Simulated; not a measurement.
# MgF2 (P4_2/mnm): Si_F, q = −2, part 2 of 2

Wanted: the geometry of Si_F at charge −2 in MgF2 (P4_2/mnm), and the states that it brings. We take a cell of 72 host atoms with 1 F taken out and 1 Si put in.

Plane-wave PAW DFT, PBEsol; relaxation and single points of a defect supercell at fixed charge in a uniform background.

So far: Starting point; Relaxation, PBEsol.

### 2. Relaxation, PBEsol (continued)

Level of this step: plane-wave PAW DFT, PBEsol; relaxation of all atoms of a defect supercell at fixed charge in a uniform background; PAW set soft_1.

The steps of the relaxation:

| step | energy less that of the first step (eV) | largest force component (eV/Å) |
| --- | --- | --- |
| 1 | 0.0000 | 4.7063 |
| 2 | -3.6787 | 1.8386 |
| 3 | -5.9181 | 0.5612 |
| 4 | -6.4662 | 0.2557 |
| 5 | -6.5360 | 0.1289 |
| 6 | -6.5746 | 0.3400 |
| 7 | -6.6854 | 0.2824 |
| 8 | -6.8130 | 0.3825 |
| 9 | -7.0269 | 0.2925 |
| 10 | -7.2732 | 0.2783 |
| 11 | -7.4083 | 0.2702 |
| 12 | -7.4464 | 0.6024 |
| 13 | -7.4867 | 0.2675 |
| 14 | -7.5206 | 0.1209 |
| 15 | -7.5313 | 0.0830 |
| 16 | -7.5330 | 0.0139 |
| 17 | -7.5330 | 0.0139 |

The atoms that moved most (Å, from the sites as typed, ahead of the random displacement, the mean shift of all atoms taken out):

| atom | dx | dy | dz | length |
| --- | --- | --- | --- | --- |
| Si28 | -1.076 | -0.705 | -0.012 | 1.286 |
| F12 | -0.732 | -0.500 | 0.008 | 0.887 |
| F9 | 0.444 | -0.435 | -0.266 | 0.676 |
| F15 | 0.422 | -0.417 | 0.255 | 0.645 |
| F29 | -0.406 | 0.413 | -0.247 | 0.630 |
| F35 | -0.405 | 0.412 | 0.246 | 0.628 |
| Mg43 | 0.346 | 0.182 | 0.002 | 0.391 |
| F48 | 0.278 | 0.044 | 0.001 | 0.282 |

The largest force component ends at 0.0139 eV/Å, within the tolerance of 0.02 eV/Å. The energy fell by 7.53 eV, counted from the randomly displaced start.

Neighbours of Si28 at the end:

| atom | distance (Å) |
| --- | --- |
| Mg25 | 2.397 |
| Mg7 | 2.521 |
| Mg62 | 2.577 |
| Mg68 | 2.583 |
| F15 | 2.893 |
| F9 | 2.904 |
| F29 | 2.907 |
| Mg26 | 2.914 |
| F35 | 2.920 |
| Mg32 | 2.937 |
| F12 | 2.955 |

### 3. Single point

The relaxed structure is kept and the sampling changed to a 2×2×2 shifted mesh. This run also reports how far each state near the gap is spread, and the spin density at the nuclei.

The sampling is now a 2×2×2 shifted mesh.

File qm2_M1.point/input.yaml:

```yaml
crystal:
  checkpoint: "../qm2_M1.relax.run"
  host: checkpoint
total_charge: -2
basis:
  ecutwfc: 420
  xc_grid: 2
hamiltonian:
  xc: pbesol
  pseudopotentials: { kind: paw, paw: { folder: soft_1 }, xc_functional: pbe }
kpoints:
  mp_grid: { grid: [2, 2, 2], shift: [0.5, 0.5, 0.5] }
magnetization:
  spin_polarized: true
  initial_magnetization: 1
  spin_locking: { lock_magnetization: hard }
scf:
  occupations: { method: fermi_dirac, width: 0.01 }
  max_iter: 100
output:
  forces: true
  eigenvalues: true
  charged_corrections:
    epsilon: [2.03, 2.03, 2.06]
    static_epsilon: [5.73, 5.73, 4.84]
    defect_position: [0.401731, 0.598269, 0.5]
  eigenstates: { localisation: true }
  populations: true
  efg: {}
  band_densities: [{ bands: [v1, v1] }, { bands: [c1, c1] }]
  write_density: true
  write_potential: true
  volumetric_format: npy
  elf: true
checkpoint:
  read: "../qm2_M1.relax.run"
  write: "../qm2_M1.point.run"
  compress: false
  write_wavefunctions: false
  write_every: 100000
```

Started as:

```sh
$ dft run input.yaml --threads 4 --pin off --max-ram 15073MiB --backend cpu --events-out ev --progress --plain --runs-dir out
```

Numbers of over 12 decimals in the logs are rounded to 6 here.

The log of the run:

```text
[...]
crystal.checkpoint: the structure is that of <dir>, a `relax` run, at its step 17: its result, under pbesol at a charge of -2 e; 72 atoms read, 0 with a starting moment; crystal.structure_sha256 for this input is
[...]
Crystal: 72 atoms, lattice volume = 791.292 Å³
Basis set: ecut = 420 eV, 15483 PW (Γ), exchange–correlation on 128×128×128 points (8 copies of the dense FFT grid, shifted against one another)
Bands: 360, of which v1, the nominal top of the filled ones, is band 288 counted from 1 (287 counted from 0)
Symmetry: 1 space group operations
[...]
k-points: 4 of 8 (time reversal used)
[...]
Starting moments: Σ|m| = 1 μB on 72 of 72 sites; this step starts from the density that it was given
[...]
SCF iter   6: F=-84227.150854 eV  HF=-84227.150854 eV  |F-HF|=3.86e-9  |Δ(HF+E_count)|=   2.90e-9  Δρ=5.60e-7 (↑5.44e-7 ↓5.60e-7)  dr2=5.72e-9  dr2_m=3.40e-11  M=1.000 μB ∫|m|=1.089 μB  ethr=5.17e-12  ⟨swp⟩=7.0  Hψ=15296  notcnv=0
SCF 1 converged in 6 iterations: F = -84227.150854 eV  dr2 = 5.72e-9
[...]
SCF converged after 6 iterations
Stability checked in part: among states of this total moment the steps that led to this state did not find it unstable. No probe was made; neither looks for a lower state of another moment (fixed_total_moment; see scf.lower_state_search)
Magnetization: 1.0000 μB (288.0000 up, 287.0000 down)
Absolute magnetization: 1.0895 μB (∫|ρ↑−ρ↓|, with the PAW one-centre terms)
[...]
Per-site moments (μB) at R_I (Å): [(6.959711711515518e-5, 0.787231), (1.6024643089443193e-5, 0.802663), (0.000358257, 0.820774), [... 69 left out ...]
Free energy (F): -84227.150854 eV
[...]
Internal energy: -84227.150854 eV  (E = F + TS)
E sigma→0 (E₀):  -84227.150854 eV
Fermi energy:    7.973973 (↑ 8.709310, ↓ 7.973973) eV
[...]
--- Forces (eV/Å), atoms counted from 1 ---
  atom   1  Mg     0.00217593    -0.00044639     0.00055011
  atom   2  Mg     0.00621313     0.00189740     0.00034799
  [... 22 atoms left out ...]
  atom  25  Mg     0.00756675     0.00713038    -0.00830469
  [... 1 atom left out ...]
  atom  27  F     -0.00106174     0.00020782    -0.00175219
  atom  28  Si     0.00086928     0.01085830     0.00843053
  [... 4 atoms left out ...]
  atom  33  F     -0.00155736    -0.00518038     0.00054793
  atom  34  F      0.00117705     0.00352269    -0.00019634
  [... 13 atoms left out ...]
  atom  48  F      0.00266529    -0.00115770    -0.00021707
  [... 13 atoms left out ...]
  atom  62  Mg    -0.00446273    -0.00223822    -0.00252421
  [... 2 atoms left out ...]
  atom  65  F      0.00580168     0.00120304    -0.00216245
  [... 2 atoms left out ...]
  atom  68  Mg    -0.00483416    -0.00941040    -0.00094020
  [... 2 atoms left out ...]
  atom  71  F     -0.00003144     0.00072414     0.00260498
  [... 1 atom left out ...]
  max |Σ_I F_I| component: 1.52e-5 eV/Å
--- PAW observables at the nuclei: V_zz in 10²¹ V/m², potentials from the cell's mean, atoms counted from 1 ---
  [... 48 lines on atoms farther from the defect left out ...]
  atom  25  Mg V_zz =    -2.957455   η = 0.1600   by run symmetry: allowed
            electrostatic potential = -1100.958483 V   contact ρ = 7793.363748 e/Å³   contact ρ_s (e/Å³): all electrons -0.145225, valence -0.143998
  [... 2 lines on atoms farther from the defect left out ...]
  atom  27  F  V_zz =    -5.082375   η = 0.3863   by run symmetry: allowed
[...]
atom  28  Si V_zz =   +10.984780   η = 0.5291   by run symmetry: allowed
[...]
atom  33  F  V_zz =    -5.074821   η = 0.3996   by run symmetry: allowed
[...]
atom  34  F  V_zz =    -4.706742   η = 0.5635   by run symmetry: allowed
[...]
atom  48  F  V_zz =    -4.867641   η = 0.3033   by run symmetry: allowed
[...]
atom  62  Mg V_zz =    -0.978275   η = 0.9129   by run symmetry: allowed
[...]
atom  65  F  V_zz =    -5.227501   η = 0.3167   by run symmetry: allowed
[...]
atom  68  Mg V_zz =    -0.949219   η = 0.9170   by run symmetry: allowed
[...]
atom  71  F  V_zz =    -5.219749   η = 0.3142   by run symmetry: allowed
[...]
F Makov-Payne    = n/a  (the rows are of the electrons' constant alone; dft place-levels tells what screens the charge)
[...]
--- Band table (eV; the first three rows and the last of 8) ---
[...]
[... further k-points left out ...]
--- Löwdin populations: 72 sites ---
  site symbol       q [e]    m [muB]
     0     Mg      8.3547     0.0024
     1     Mg      8.3497     0.0001
  [... 22 atoms left out ...]
    24     Mg      8.4612    -0.0065
  [... 1 atom left out ...]
    26      F      7.7806     0.0014
    27     Si      5.8896     0.8394
  [... 4 atoms left out ...]
    32      F      7.7808     0.0011
    33      F      7.7772     0.0093
  [... 13 atoms left out ...]
    47      F      7.7821     0.0006
  [... 13 atoms left out ...]
    61     Mg      8.4295     0.0162
  [... 2 atoms left out ...]
    64      F      7.7793     0.0008
  [... 2 atoms left out ...]
    67     Mg      8.4291     0.0169
  [... 2 atoms left out ...]
    70      F      7.7793     0.0007
  [... 1 atom left out ...]
  spilling = 0.004592 (of n_electrons = 575.000000)
--- Band densities, each state counted as filled ---
  window                                       electrons  max residual (eV)  cut levels
  bands: [v1, v1]                    1.000000 + 1.000000             2.2e-4           0
  bands: [c1, c1]                    1.000000 + 1.000000             1.2e-4           0
```

Run time: 3.5 min. Hardware: 4 threads of Intel Xeon Platinum 8259CL at 2.50GHz (Skylake/Cascade Lake), shared host; peak memory 5.4 GiB; 13 min of CPU time.

In the SCF lines HF is the Harris–Foulkes energy and dr2 the Hartree energy of the density residual, in eV; the loop may stop once dr2 is under the threshold and the program's other checks hold. Hψ counts applications of the Hamiltonian.

Under PBEsol at a 2×2×2 shifted mesh the largest force component on this structure is 0.01 eV/Å.

States next to the filling edge at the first k-point, on the run's own zero (eigenstates.tsv). The participation number counts the atoms that a state is spread over, of 72; bands count from 0.

| spin | band | energy (eV) | occupation | participation | largest share on | share |
| --- | --- | --- | --- | --- | --- | --- |
| down | 281 | 2.326 | 1.00 | 7.6 | F29 | 0.23 |
| down | 282 | 2.434 | 1.00 | 5.0 | F12 | 0.41 |
| down | 283 | 2.534 | 1.00 | 3.7 | F12 | 0.45 |
| down | 284 | 3.146 | 1.00 | 6.3 | Si28 | 0.33 |
| down | 285 | 7.145 | 1.00 | 4.4 | Si28 | 0.45 |
| down | 286 | 7.570 | 1.00 | 4.4 | Si28 | 0.44 |
| down | 287 | 8.381 | 0.00 | 4.1 | Si28 | 0.47 |
| down | 288 | 10.056 | 0.00 | 64.3 | Si28 | 0.03 |
| down | 289 | 11.146 | 0.00 | 52.3 | F71 | 0.04 |
| down | 290 | 11.267 | 0.00 | 60.5 | Si28 | 0.03 |
| down | 291 | 11.318 | 0.00 | 61.2 | Si28 | 0.03 |
| up | 282 | 2.430 | 1.00 | 5.0 | F12 | 0.40 |
| up | 283 | 2.527 | 1.00 | 3.7 | F12 | 0.44 |
| up | 284 | 2.905 | 1.00 | 7.9 | Si28 | 0.26 |
| up | 285 | 6.925 | 1.00 | 4.3 | Si28 | 0.46 |
| up | 286 | 7.364 | 1.00 | 3.5 | Si28 | 0.52 |
| up | 287 | 7.410 | 1.00 | 4.3 | Si28 | 0.45 |
| up | 288 | 10.027 | 0.00 | 65.7 | Si28 | 0.03 |
| up | 289 | 11.108 | 0.00 | 51.0 | F71 | 0.04 |
| up | 290 | 11.252 | 0.00 | 58.8 | Si28 | 0.03 |
| up | 291 | 11.266 | 0.00 | 58.9 | Si28 | 0.03 |
| up | 292 | 11.807 | 0.00 | 32.0 | Si28 | 0.10 |

Under PBEsol at the first k-point of a 2×2×2 shifted mesh, the highest filled state is spin down, spread over 4 of 72 atoms, and the lowest empty one, 0.81 eV above it, is spin down, spread over 4 of 72 atoms.

Löwdin populations of the atoms near the centre, and their excess over far atoms of the same element, which can also hold differences between inequivalent host sites (the log counts sites from 0):

| atom | distance from the centre (Å) | electrons | excess |
| --- | --- | --- | --- |
| Si28 | 1.29 | 5.890 | - |
| Mg68 | 2.08 | 8.429 | 0.078 |
| Mg62 | 2.10 | 8.430 | 0.078 |
| Mg25 | 2.23 | 8.461 | 0.110 |
| F48 | 2.76 | 7.782 | 0.003 |
| F71 | 2.82 | 7.779 | 0.000 |
| F65 | 2.82 | 7.779 | 0.000 |
| F33 | 2.91 | 7.781 | 0.002 |

The largest moments in the atoms' spheres: Si28 0.24, F15 0.02, F29 0.02, F9 0.02, F35 0.01, F22 0.01 μB.

Contact couplings A = (2/3) μ0 ge μB gN μN ρs / (2S h), for each element's most abundant magnetic isotope:

| atom | isotope | distance from the centre (Å) | contact spin density (e/Å³) | A (MHz) |
| --- | --- | --- | --- | --- |
| F22 | 19F | 3.07 | 0.344 | 214.4 |
| F34 | 19F | 3.06 | 0.325 | 202.9 |
| F15 | 19F | 3.27 | 0.289 | 180.1 |
| F9 | 19F | 3.29 | 0.239 | 149.1 |
| F29 | 19F | 3.38 | 0.228 | 142.0 |
| F35 | 19F | 3.37 | 0.206 | 128.3 |
| F18 | 19F | 4.45 | 0.128 | 79.8 |
| F6 | 19F | 4.46 | 0.128 | 79.7 |
| F12 | 19F | 4.24 | -0.0470 | -29.3 |
| F48 | 19F | 2.76 | -0.0467 | -29.1 |

Spin density in the ab plane at fractional z = 0.500, through the centre, with atoms of Mg and F and Si within 0.45 Å of it.

Ten even steps from '0' (-8.03 × 1e-3 e/Å³) to '9' (8.77 × 1e-3 e/Å³), each cell a mean:
```
44444444444444444444444444
44444444444444444444444444
44444444444444444444444444
44444444444444444444444444
44444444444444444444444444
44444454434444444444444444
44443343233344444444444444
44432211122334444444444444
44332100112233444444444444
43321013311123344444444434
43221158731112344444444444
43321169841112344444444444
44321135421123444444444444
44432100011234422444444444
42443100012334434444444444
62443221123344444444444444
44444444334444444444444444
44444444444444444444444444
44444444444444444444444444
44444444444444444444444444
44444444444444444444444444
44444444444444444444444444
44444444444444444444444444
44444444444444444444444444
```
Columns run along a (9.3 Å), rows up along b (9.3 Å). Atoms in or near the plane, at fractional coordinates: Mg at (0.26, 0.25), F at (0.40, 0.09), F at (0.02, 0.35), Mg at (0.24, 0.78), Si at (0.29, 0.52), F at (0.10, 0.92), Mg at (0.79, 0.27), F at (0.90, 0.09), F at (0.63, 0.41), Mg at (0.75, 0.75), F at (0.90, 0.60), F at (0.60, 0.90).

ELF in the ab plane at fractional z = 0.500, through the centre, with atoms of Mg and F and Si within 0.45 Å of it. It is the smooth field of the valence electrons, not physical close to the nuclei.

Ten even steps from '_' (0.01) to '@' (0.90), each cell a mean:
```
==%%%%%%%%==______..::..__--##%%%%##==______..::..__
##%%**##%%**..__________..**%%####%%**..__________..
**%%%%%%%%--____________..**%%####%%++..__________..
--##%%##--..::..________..++%%%%%%**::______________
__::--::..--::--..________..==**++..::----..________
________..--..--..____________..__..--..::::________
__________::::::..--==::____________--::--....----..
..____..::----++##%%##++--__________..::..::**%%##++
--__..==##@@@@@@@@@@%%##++::____________..##%%##%%%%
--__::**@@@@@@%%##%%@@@@##==____________--%%%%**##%%
::..--%%@@@@**++==##@@@@%%==..__________::##%%%%%%##
__..--##@@%%++++==##@@@@##::..--++==::____--****++::
::::..--##@@##****%%@@@@==..==##%%%%**::____........
####--..==@@@@@@@@@@@@**::::**%%**%%%%==________::**
##%%##::::##%%%%@@%%**--..::##%%**%%%%--______..**%%
**##%%==....::::----::..__..++%%%%%%++......__::##%%
%%%%%%--__::----..__________::==++==..::::--....**%%
####==..__--..::--__________________..--..::::__::++
....______--::::::__::..______________::--::......__
____________......++####==..______________..++##**--
--____________..**%%%%%%##--____________..##%%%%%%##
==____________--%%%%++##%%==____________--%%%%++##%%
..__....______--##%%##%%##::____________::##%%%%%%##
..==####++..____==##%%##--__::++++--______==##%%##::
```
Columns run along a (9.3 Å), rows up along b (9.3 Å). Atoms in or near the plane, at fractional coordinates: Mg at (0.26, 0.25), F at (0.40, 0.09), F at (0.02, 0.35), Mg at (0.24, 0.78), Si at (0.29, 0.52), F at (0.10, 0.92), Mg at (0.79, 0.27), F at (0.90, 0.09), F at (0.63, 0.41), Mg at (0.75, 0.75), F at (0.90, 0.60), F at (0.60, 0.90).

Valence density in the ab plane at fractional z = 0.500, through the centre, with atoms of Mg and F and Si within 0.45 Å of it. It is the smooth field of the valence electrons, not physical close to the nuclei.

Values in e/Å³, 13 rows by 16 columns, each cell a mean:
```
 1  7  4  0  0  0  0  0  1  5  3  0  0  0  0  0
 1  5  2  0  0  0  0  0  1  7  4  0  0  0  0  0
 0  0  0 11 11  0  0  0  0  0  0  4  7  0  0  0
 0  0  0  4  4  0  0  0  0  0  0  7 11  1  0  0
 0  0  0  0  0  0  0  0  0  0  0  0  0  2  6  2
 0  0  0  0  0  0  0  0  0  0  0  0  0  2  7  2
 0  0  0  0  0  0  0  0  0  1  1  0  0  0  0  0
 3  1  0  0  0  0  0  0  0  5  9  1  0  0  0  1
10  2  0  1  1  0  0  0  0  1  2  1  3  2  0  3
 1  0  0  7 17  1  0  0  0  0  0  1 16  8  0  0
 0  0  0  1  3  1  1  0  0  0  0  0  1  1  1  0
 0  0  0  0  0  2  9  3  0  0  0  0  0  2 10  3
 0  0  0  0  0  1  3  1  0  0  0  0  0  1  3  1
```
Columns run along a (9.3 Å), rows up along b (9.3 Å). Atoms in or near the plane, at fractional coordinates: Mg at (0.26, 0.25), F at (0.40, 0.09), F at (0.02, 0.35), Mg at (0.24, 0.78), Si at (0.29, 0.52), F at (0.10, 0.92), Mg at (0.79, 0.27), F at (0.90, 0.09), F at (0.63, 0.41), Mg at (0.75, 0.75), F at (0.90, 0.60), F at (0.60, 0.90).

From the caveats of place-levels on the PBEsol run of this state at a 2×2×2 shifted mesh, each cut to its opening words:

- charge −2 (1 μB): it parts from the run that its charge is read beside by 2 carriers, of which the mean alone is read, by its potential at epsilon [2.03, 2.03, 2.06], taken for [...]
- charge −2 (1 μB): the far atoms show a dipole or second moment of the defect's charge, for which the correction takes or leaves out 0.097 eV: further moments aren't read, and [...]
- charge −2 (1 μB): its displacements don't fall off away from the defect: farther atoms stand 0.096 Å off the host's places

### 4. What came out

| Property | Result |
| --- | --- |
| charge | −2 |
| total moment | 1.00 μB, locked in the input |
| energy gained in the first finished relaxation of this state as set up | 7.53 eV, from the randomly displaced start |
| largest displacement from the ideal sites | 1.29 Å |
| neighbours of Si28 | Mg 2.40, Mg 2.52, Mg 2.58, Mg 2.58, F 2.89, F 2.90, F 2.91, Mg 2.91, F 2.92, Mg 2.94, F 2.95 Å |
| correction by place-levels, image charge and alignment (PBEsol) | 0.96 eV |
| move of Si28 off its site | 1.29 Å |
| highest filled state at the first k-point | spin down, spread over 4 of 72 atoms |
| lowest empty state at the first k-point | 0.81 eV above it, spin down, spread over 4 of 72 atoms |
| largest contact hyperfine coupling | 214 MHz (19F, F22) |

**Reading.** At charge −2 the cell relaxes by 7.53 eV from its start (a figure that depends in part on that start) in its first finished relaxation; after the last one (PBEsol) atoms stand up to 1.29 Å from the ideal sites; at the first k-point the highest filled state is spread over 4 of 72 atoms and the lowest empty one lies 0.81 eV above it. place-levels (PBEsol) holds charge −2 at 1 μB, and puts (−1/−2) at 6.37 eV above the valence top, with a gap of 6.89 eV. The energy fell by 7.533 eV from the randomly displaced start; against the sites as typed, Si28 ends farthest off, by 1.29 Å, once the mean shift is taken out. Si28 ends 1.29 Å from where it was put, so the defect's name tells the start alone. Against a neutral run at the same places, place-levels reads the difference in charge as narrow (1.29 Å where it is widest against the cell, wide from 1.61 Å); the carrier so read can be that of either run. Keep in mind: PBEsol makes the gap too small and tends to spread out bound carriers.

[Logs are printed without paths, hosts, clocks, repeated set-up lines and the standing remarks that a program may print on its own settings, such as how far it seeks lower states.]

[Hosts, paths, dates, database ids (printed as entryN), source tags and the programs' standing remarks are cut or masked in the printed files.]

[A defect's name tells the site on which it was built; relaxed atoms can leave that site.]

[For some hosts the program warned that the k-mesh of the response run may be too coarse for force constants and the static dielectric constant; such warnings are not shown here.]
